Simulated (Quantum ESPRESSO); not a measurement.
# TiTe2 (P-3m1): phonons by level of theory

Aim: how far do the phonons of TiTe2 (P-3m1) hang on the functional and the potentials?

Main program and level: Quantum ESPRESSO 7.5; DFT LDA, scalar-relativistic, plane waves, GBRV ultrasoft pseudopotentials.

**What experiment says.**

“Switching of the topologically trivial and non-trivial quantum phase transitions in compressed 1T-TiTe2: Experiments and Theory” (2017, arxiv:1709.00815) quotes from earlier work for TiTe2, 1T, CdI2-type trigonal (single crystal): Raman mode (Eg, earlier experiment (Ref. 34)) 102 cm⁻¹ [literature value quoted from Ref. 34, single crystal]; Raman mode (A1g, earlier experiment (Ref. 34)) 145 cm⁻¹ [literature value quoted from Ref. 34, single crystal].

Report form: the programs' logs are mostly left out.

**1. The structure**

Symmetry: P-3m1, No. 164, trigonal system. Conventional cell: a = 3.777 Å, b = 3.777 Å, c = 6.498 Å, α = 90.00°, β = 90.00°, γ = 120.00°. Ti has 6 Te at 2.77 Å nearest. Nearest to Te lie 3 Ti at 2.77 Å. Farther neighbours and most contacts between anions are not listed.

Coordinates:

```cif
data_structure
_symmetry_space_group_name_H-M 'P 1'
_symmetry_Int_Tables_number 1
_cell_length_a 3.7770
_cell_length_b 3.7770
_cell_length_c 6.4980
_cell_angle_alpha 90.000
_cell_angle_beta 90.000
_cell_angle_gamma 120.000
_cell_volume 80.28
loop_
_atom_site_label
_atom_site_type_symbol
_atom_site_fract_x
_atom_site_fract_y
_atom_site_fract_z
_atom_site_occupancy
Ti1 Ti 0.00000 0.00000 0.00000 1
Te2 Te 0.66667 0.33333 0.26280 1
Te3 Te 0.33333 0.66667 0.73720 1
```

**2. A probe with smearing**

Before anything dear is run, a loose run with smearing shows whether this is a metal and how far the cell is from rest.

Input file probe.in:

```
 &control
    calculation='scf',
    prefix='x',
    outdir='./tmp',
    pseudo_dir='./pseudo',
    tprnfor=.true.,
    tstress=.true.,
    verbosity='high',
 /
 &system
    ibrav=0,
    nat=3,
    ntyp=2,
    ecutwfc=40.0,
    ecutrho=240.0,
    occupations='smearing',
    smearing='gaussian',
    degauss=0.01,
 /
 &electrons
    conv_thr=1.0d-07,
    mixing_beta=0.7,
    electron_maxstep=100,
 /
ATOMIC_SPECIES
 Ti     47.8670  Ti.upf
 Te    127.6000  Te.upf
CELL_PARAMETERS angstrom
     3.777000000    0.000000000    0.000000000
    -1.888500000    3.270977950    0.000000000
     0.000000000    0.000000000    6.498000000
ATOMIC_POSITIONS crystal
 Ti     0.000000000   0.000000000   0.000000000
 Te     0.666666670   0.333333330   0.262800000
 Te     0.333333330   0.666666670   0.737200000
K_POINTS automatic
 6 6 4 0 0 0
```

Command:

```console
> OMP_NUM_THREADS=1 mpirun -n 4 pw.x -nk 4 -in probe.in > probe.out
```

Wall time 7.1 s (4 MPI ranks of Arm Neoverse V1, shared host).

Read from the output:

- volume per atom: 26.76 Å³
- pressure: -4.035 GPa
- gap on the k-mesh: 0 eV

No gap opens on this mesh, so smearing is kept; the start stands at -4.0 GPa.

**3. Relaxing the cell and atoms**

The relaxation runs at a cutoff a fifth above that of the response, since stress converges more slowly with the basis than frequencies do. Forces and stress are brought to rest with tight thresholds.

Input file relax.in:

```
 &control
    calculation='vc-relax',
    prefix='x',
    outdir='./tmp',
    pseudo_dir='./pseudo',
    tprnfor=.true.,
    tstress=.true.,
    forc_conv_thr=2.0d-05,
    etot_conv_thr=1.0d-07,
    nstep=40,
 /
 &system
    ibrav=0,
    nat=3,
    ntyp=2,
    ecutwfc=48,
    ecutrho=288.0,
    occupations='smearing',
    smearing='mv',
    degauss=0.02,
 /
 &electrons
    conv_thr=1.0d-11,
    mixing_beta=0.7,
    electron_maxstep=100,
 /
 &ions
 /
 &cell
    press_conv_thr=0.2,
 /
ATOMIC_SPECIES
 Ti     47.8670  Ti.upf
 Te    127.6000  Te.upf
CELL_PARAMETERS angstrom
     3.777000000    0.000000000    0.000000000
    -1.888500000    3.270977950    0.000000000
     0.000000000    0.000000000    6.498000000
ATOMIC_POSITIONS crystal
 Ti     0.000000000   0.000000000   0.000000000
 Te     0.666666670   0.333333330   0.262800000
 Te     0.333333330   0.666666670   0.737200000
K_POINTS automatic
 9 9 4 0 0 0
```

Command:

```console
> OMP_NUM_THREADS=1 mpirun -n 4 pw.x -nk 4 -in relax.in > relax.out
```

Wall time 2.6 min (4 MPI ranks).

Step by step:

```csv
step,energy less that of the first step (eV),largest force (eV/Å),pressure (GPa),volume (Å³)
1,0.0000,0.2796,-3.98,80.28
2,-0.0350,0.0598,-2.55,78.66
3,-0.0564,0.2275,-0.42,76.37
4,-0.0596,0.2452,-0.06,75.80
5,-0.0643,0.2084,0.22,75.09
6,-0.0682,0.1075,0.27,74.41
7,-0.0692,0.0311,0.09,74.24
8,-0.0697,0.0011,-0.04,74.26
9,-0.0702,0.0225,-0.16,74.27
10,-0.0707,0.0320,-0.21,74.22
11,-0.0710,0.0226,-0.13,74.09
12,-0.0711,0.0084,-0.05,74.03
13,-0.0711,0.0001,0.00,74.00
14,-0.0711,0.0000,0.00,74.00
15,-0.0709,0.0001,0.00,74.00
```

```
conventional cell, symmetrised  before  after  change
                         a (Å)   3.777  3.681  -2.6 %
                         b (Å)   3.777  3.681  -2.6 %
                         c (Å)   6.498  6.308  -2.9 %
              volume (Å³/atom)   26.76  24.67  -7.8 %
```

The atoms that moved most (Å, as changes of fractional coordinates times the final cell):

| atom | dx | dy | dz | length |
| --- | --- | --- | --- | --- |
| Te2 | 0.000 | 0.000 | 0.043 | 0.043 |
| Te3 | 0.000 | 0.000 | -0.043 | 0.043 |

The relaxed structure:

```xyz
3
Lattice="3.6806 0.0000 0.0000 -1.8403 3.1875 0.0000 0.0000 0.0000 6.3078" Properties=species:S:1:pos:R:3 pbc="T T T"
Ti    0.0000    0.0000    0.0000
Te    1.8403    1.0625    1.7003
Te    0.0000    2.1250    4.6075
```

The last row of the table of steps is pw.x's closing run on a basis chosen anew for the final cell, so its energy can jump.

This step gave:

- volume per atom: 24.67 Å³
- pressure: -6.67e-4 GPa

The volume changes by -7.8 % from the cell with which this run began.

**4. Self-consistent run for the response**

Perturbation theory inherits every error of the wavefunctions, so the threshold is set near the limit of the arithmetic. Smearing stays on, as the first look found no gap above 0.3 eV.

Input file scf.in:

```
 &control
    calculation='scf',
    prefix='x',
    outdir='./tmp',
    pseudo_dir='./pseudo',
    tprnfor=.true.,
    tstress=.true.,
 /
 &system
    ibrav=0,
    nat=3,
    ntyp=2,
    ecutwfc=40.0,
    ecutrho=240.0,
    occupations='smearing',
    smearing='mv',
    degauss=0.02,
 /
 &electrons
    conv_thr=1.0d-12,
    mixing_beta=0.7,
    electron_maxstep=100,
 /
ATOMIC_SPECIES
 Ti     47.8670  Ti.upf
 Te    127.6000  Te.upf
CELL_PARAMETERS angstrom
     3.680577596    0.000000000    0.000000000
    -1.840288798    3.187473698    0.000000000
     0.000000000    0.000000000    6.307794552
ATOMIC_POSITIONS crystal
 Ti     0.000000000   0.000000000   0.000000000
 Te     0.666666667   0.333333333   0.269553894
 Te     0.333333333   0.666666667   0.730446106
K_POINTS automatic
 9 9 4 0 0 0
```

Command:

```console
> OMP_NUM_THREADS=1 mpirun -n 4 pw.x -nk 4 -in scf.in > scf.out
```

The job ended after 14 s (4 MPI ranks; 56 s of CPU time).

Numbers from this step:

| Quantity | Value |
| --- | --- |
| pressure | -0.001 GPa |

The cell stands at -0.001 GPa, close enough for phonons.

**5. Zone-centre response**

At q = 0 one unit cell holds all displacements; symmetry groups them into irreducible representations that are solved one by one. With smeared occupations no response to a homogeneous field can be asked.

Input file ph.in:

```
phonons
 &inputph
    prefix='x',
    outdir='./tmp',
    fildyn='g.dyn',
    tr2_ph=1.0d-18,
    alpha_mix(1)=0.4,
    nmix_ph=8,
 /
0.000000000000 0.000000000000 0.000000000000
```

Command:

```console
> OMP_NUM_THREADS=1 mpirun -n 4 ph.x -nk 4 -in ph.in > ph.out
```

Wall time 3.9 min (4 MPI ranks); 15 min of CPU time.

This step gave:

```yaml
largest_acoustic_frequency_at_the_zone_centre_before_the_sum_rule: -5.37 cm⁻¹
highest_optical_zone_centre_mode_no_lo_to_term: 290.7 cm⁻¹
lowest_optical_zone_centre_mode: 104.9 cm⁻¹
```

The acoustic modes at Γ come out as far as 5.4 cm⁻¹ from zero, where they should vanish, a small numerical error.

**6. Modes with the sum rule**

A rigid shift of the crystal must cost nothing, but grids and finite bases break this; the acoustic sum rule is imposed before the matrix is diagonalised again.

Input file dynmat.in:

```
 &input
    fildyn='g.dyn',
    asr='crystal',
    fileig='dynmat.eig',
 /
```

Command:

```console
> dynmat.x -in dynmat.in > dynmat.out
```

Elapsed: 0.46 s, on 1 thread.

Unit eigenvectors of the mass-weighted matrix after the sum rule; no LO-TO term. Modes at Γ, with each element's share of the kinetic energy:

```csv
mode,frequency (cm⁻¹),symmetry,Ti %,Te %
1,0.0,acoustic,16,84
2,0.0,acoustic,16,84
3,0.0,acoustic,16,84
4,104.9,Eg,0,100
5,104.9,Eg,0,100
6,151.3,A1g,0,100
7,195.0,Eu,84,16
8,195.0,Eu,84,16
9,290.7,A2u,84,16
```

Displacements in mode 5 (104.9 cm⁻¹), the largest set to 1:
```
Ti1  0.00  0.00  0.00
Te2  1.00 -0.20  0.00
Te3 -1.00  0.20  0.00
```

Displacements in mode 8 (195.0 cm⁻¹), the largest set to 1:
```
Ti1  1.00 -0.16  0.00
Te2 -0.19  0.03  0.00
Te3 -0.19  0.03  0.00
```

The rule moves no optical mode by more than 0.1 cm⁻¹.

**7. Relaxing the cell and atoms, PBE, GBRV ultrasoft**

Each level has its own equilibrium cell, and frequencies belong to that cell.

The potential files change with the level, under the same file names as before.

This step: DFT PBE, scalar-relativistic, plane waves, GBRV ultrasoft pseudopotentials (Quantum ESPRESSO 7.5).

Changes to relax.in since step 3:

```diff
@@ -35,9 +35,9 @@
 CELL_PARAMETERS angstrom
-     3.777000000    0.000000000    0.000000000
-    -1.888500000    3.270977950    0.000000000
-     0.000000000    0.000000000    6.498000000
+     3.680577596    0.000000000    0.000000000
+    -1.840288798    3.187473698    0.000000000
+     0.000000000    0.000000000    6.307794552
 ATOMIC_POSITIONS crystal
  Ti     0.000000000   0.000000000   0.000000000
- Te     0.666666670   0.333333330   0.262800000
- Te     0.333333330   0.666666670   0.737200000
+ Te     0.666666667   0.333333333   0.269553894
+ Te     0.333333333   0.666666667   0.730446106
 K_POINTS automatic
```

Command:

```console
> OMP_NUM_THREADS=1 mpirun -n 4 pw.x -nk 4 -in relax.in > relax.out
```

Wall time 3.1 min (4 MPI ranks); 12 min of CPU time.

Relaxation path:

```csv
step,energy less that of the first step (eV),largest force (eV/Å),pressure (GPa),volume (Å³)
1,0.0000,0.3229,5.60,74.00
2,-0.0590,0.0060,3.01,76.13
3,-0.0874,0.2736,0.66,78.66
4,-0.0937,0.3018,0.06,79.65
5,-0.0999,0.2746,-0.27,80.53
6,-0.1064,0.1984,-0.39,81.42
7,-0.1114,0.0582,-0.26,82.39
8,-0.1125,0.0051,-0.09,82.53
9,-0.1139,0.0481,0.14,82.57
10,-0.1154,0.0764,0.33,82.63
11,-0.1170,0.0633,0.36,82.83
12,-0.1178,0.0229,0.19,83.20
13,-0.1180,0.0007,0.04,83.51
14,-0.1180,0.0018,0.00,83.62
15,-0.1180,0.0007,0.00,83.64
16,-0.1180,0.0001,0.00,83.64
17,-0.1183,0.0003,0.00,83.64
```

| conventional cell, symmetrised | before | after | change |
| --- | --- | --- | --- |
| a (Å) | 3.681 | 3.785 | +2.8 % |
| b (Å) | 3.681 | 3.785 | +2.8 % |
| c (Å) | 6.308 | 6.740 | +6.9 % |
| volume (Å³/atom) | 24.67 | 27.88 | +13.0 % |

The atoms that moved most (Å, as changes of fractional coordinates times the final cell):

```csv
atom,dx,dy,dz,length
Te3,0.000,0.000,0.097,0.097
Te2,0.000,0.000,-0.097,0.097
```

The relaxed structure:

```
Ti Te
1.0
     3.78536    0.00000    0.00000
    -1.89268    3.27822    0.00000
     0.00000    0.00000    6.74025
Ti Te
1 2
Cartesian
  0.0000 0.0000 0.0000
  1.8927 1.0927 1.7195
  0.0000 2.1855 5.0208
```

This step gave:

```
volume per atom : 27.88 Å³
pressure        : -0.003000 GPa
```

The volume changes by +13.0 % from the cell with which this run began.

**8. Ground state, PBE, GBRV ultrasoft**

Changes to scf.in since step 4:

```diff
@@ -27,9 +27,9 @@
 CELL_PARAMETERS angstrom
-     3.680577596    0.000000000    0.000000000
-    -1.840288798    3.187473698    0.000000000
-     0.000000000    0.000000000    6.307794552
+     3.785364078    0.000000000    0.000000000
+    -1.892682039    3.278221455    0.000000000
+     0.000000000    0.000000000    6.740251424
 ATOMIC_POSITIONS crystal
  Ti     0.000000000   0.000000000   0.000000000
- Te     0.666666667   0.333333333   0.269553894
- Te     0.333333333   0.666666667   0.730446106
+ Te     0.666666667   0.333333333   0.255106155
+ Te     0.333333333   0.666666667   0.744893845
 K_POINTS automatic
```

Command:

```console
> OMP_NUM_THREADS=1 mpirun -n 4 pw.x -nk 4 -in scf.in > scf.out
```

The job ended after 16 s (4 MPI ranks; 62 s of CPU time).

Numbers from this step:

```yaml
pressure: 3.33e-4 GPa
```

**9. Linear response at Γ, PBE, GBRV ultrasoft**

It starts from a fresh copy of the ground state of step 8.

ph.in is that of step 5.

Command:

```console
> OMP_NUM_THREADS=1 mpirun -n 4 ph.x -nk 4 -in ph.in > ph.out
```

Elapsed: 5.1 min, on 4 MPI ranks.

Numbers from this step:

```
largest acoustic frequency at the zone centre before the sum rule : -4.07 cm⁻¹
highest optical zone-centre mode (no LO-TO term)                  : 263.8 cm⁻¹
lowest optical zone-centre mode                                   : 96.04 cm⁻¹
```

The acoustic modes at Γ come out as far as 4.1 cm⁻¹ from zero, where they should vanish, a small numerical error.

**10. Zone-centre analysis, PBE, GBRV ultrasoft**

dynmat.in is that of step 6.

Command:

```console
> dynmat.x -in dynmat.in > dynmat.out
```

Run time: 0.5 s. Hardware: 1 thread.

Unit eigenvectors of the mass-weighted matrix after the sum rule; no LO-TO term. Modes at Γ, with each element's share of the kinetic energy:

```csv
mode,frequency (cm⁻¹),symmetry,Ti %,Te %
1,0.0,acoustic,16,84
2,0.0,acoustic,16,84
3,0.0,acoustic,16,84
4,96.0,Eg,0,100
5,96.0,Eg,0,100
6,137.5,A1g,0,100
7,165.7,Eu,84,16
8,165.7,Eu,84,16
9,263.8,A2u,84,16
```

With PBE and GBRV ultrasoft the highest optical mode lies at 264 cm⁻¹, -9.2 % from the first level, in a cell 13.0 % larger.

**11. A frozen mode, PBE, GBRV ultrasoft**

The atoms are moved along one mode, by 0.015 Å at most in any Cartesian component, and the restoring forces give its frequency without the response code: a check of the response kernel of this functional.

Input file frozen.in:

```
 &control
    calculation='scf',
    prefix='x',
    outdir='./tmp',
    pseudo_dir='./pseudo',
    tprnfor=.true.,
 /
 &system
    ibrav=0,
    nat=3,
    ntyp=2,
    ecutwfc=40.0,
    ecutrho=240.0,
    occupations='smearing',
    smearing='mv',
    degauss=0.02,
 /
 &electrons
    conv_thr=1.0d-11,
    mixing_beta=0.7,
    electron_maxstep=100,
 /
ATOMIC_SPECIES
 Ti     47.8670  Ti.upf
 Te    127.6000  Te.upf
CELL_PARAMETERS angstrom
     3.785364078    0.000000000    0.000000000
    -1.892682039    3.278221455    0.000000000
     0.000000000    0.000000000    6.740251424
ATOMIC_POSITIONS crystal
 Ti     0.000000000   0.000000000   0.002225436
 Te     0.666666667   0.333333333   0.254688747
 Te     0.333333333   0.666666667   0.744476437
K_POINTS automatic
 9 9 4 0 0 0
```

Command:

```console
> OMP_NUM_THREADS=1 mpirun -n 4 pw.x -nk 4 -in frozen.in > frozen.out
```

Run time: 15 s. Hardware: 4 MPI ranks; 61 s of CPU time.

This step gave:

- frequency from the forces: 263.8 cm⁻¹
- frequency from linear response: 263.8 cm⁻¹

The forces give 263.8 cm⁻¹ against 263.8 cm⁻¹ from linear response after the sum rule.

**12. A frozen mode, PBE, GBRV ultrasoft**

Changes to frozen.in since step 11:

```diff
@@ -30,5 +30,5 @@
 ATOMIC_POSITIONS crystal
- Ti     0.000000000   0.000000000   0.002225436
- Te     0.666666667   0.333333333   0.254688747
- Te     0.333333333   0.666666667   0.744476437
+ Ti     0.000000000   0.000000000   0.000000000
+ Te     0.666394793   0.337908985   0.255106155
+ Te     0.333605207   0.662091015   0.744893845
 K_POINTS automatic
```

Wall time 45 s (4 MPI ranks); 3 min of CPU time.

Read from the output:

```
frequency from the forces      : 95.9 cm⁻¹
frequency from linear response : 96 cm⁻¹
```

The forces give 95.9 cm⁻¹ against 96.0 cm⁻¹ from linear response after the sum rule.

**13. Relaxation, PBEsol, GBRV ultrasoft**

The potential files change with the level, under the same file names as before.

This step: DFT PBEsol, scalar-relativistic, plane waves, GBRV ultrasoft pseudopotentials (Quantum ESPRESSO 7.5).

relax.in is that of step 7.

Command:

```console
> OMP_NUM_THREADS=1 mpirun -n 4 pw.x -nk 4 -in relax.in > relax.out
```

It took 2.3 min on 4 MPI ranks; 9.2 min of CPU time.

Step by step:

```csv
step,energy less that of the first step (eV),largest force (eV/Å),pressure (GPa),volume (Å³)
1,0.0000,0.1877,1.96,74.00
2,-0.0079,0.0546,1.02,74.74
3,-0.0107,0.0625,0.14,75.53
4,-0.0110,0.0644,0.06,75.66
5,-0.0112,0.0593,0.03,75.75
6,-0.0114,0.0485,0.00,75.86
7,-0.0117,0.0308,-0.01,76.01
8,-0.0119,0.0037,-0.02,76.21
9,-0.0119,0.0022,-0.02,76.25
10,-0.0120,0.0066,-0.01,76.27
11,-0.0120,0.0077,0.00,76.29
12,-0.0120,0.0039,0.01,76.28
13,-0.0120,0.0008,0.00,76.26
14,-0.0120,0.0000,0.00,76.26
15,-0.0121,0.0000,0.00,76.26
```

| conventional cell, symmetrised | before | after | change |
| --- | --- | --- | --- |
| a (Å) | 3.681 | 3.709 | +0.8 % |
| b (Å) | 3.681 | 3.709 | +0.8 % |
| c (Å) | 6.308 | 6.399 | +1.5 % |
| volume (Å³/atom) | 24.67 | 25.42 | +3.0 % |

The relaxed structure:

```xyz
3
Lattice="3.7094 0.0000 0.0000 -1.8547 3.2125 0.0000 0.0000 0.0000 6.3994" Properties=species:S:1:pos:R:3 pbc="T T T"
Ti    0.0000    0.0000    0.0000
Te    1.8547    1.0708    1.7150
Te    0.0000    2.1416    4.6844
```

Numbers from this step:

* volume per atom: 25.42 Å³
* pressure: -3.33e-4 GPa

The volume changes by +3.0 % from the cell with which this run began.

**14. Self-consistent run for the response, PBEsol, GBRV ultrasoft**

Changes to scf.in since step 8:

```diff
@@ -27,9 +27,9 @@
 CELL_PARAMETERS angstrom
-     3.785364078    0.000000000    0.000000000
-    -1.892682039    3.278221455    0.000000000
-     0.000000000    0.000000000    6.740251424
+     3.709433224    0.000000000    0.000000000
+    -1.854716612    3.212463405    0.000000000
+     0.000000000    0.000000000    6.399440851
 ATOMIC_POSITIONS crystal
  Ti     0.000000000   0.000000000   0.000000000
- Te     0.666666667   0.333333333   0.255106155
- Te     0.333333333   0.666666667   0.744893845
+ Te     0.666666667   0.333333333   0.267998747
+ Te     0.333333333   0.666666667   0.732001253
 K_POINTS automatic
```

Command:

```console
> OMP_NUM_THREADS=1 mpirun -n 4 pw.x -nk 4 -in scf.in > scf.out
```

It took 16 s on 4 MPI ranks.

This step gave:

| Item | Value |
| --- | --- |
| pressure | 0.001667 GPa |

(Continued in part 2 of 2.)

[Host names and launcher messages were left out of these logs when they were recorded.]

[Logs are printed without paths, hosts, clocks, repeated set-up lines and the standing remarks that a program may print on its own settings, such as how far it seeks lower states.]

[Hosts, paths, dates, database ids (printed as entryN), source tags and the programs' standing remarks are cut or masked in the printed files.]
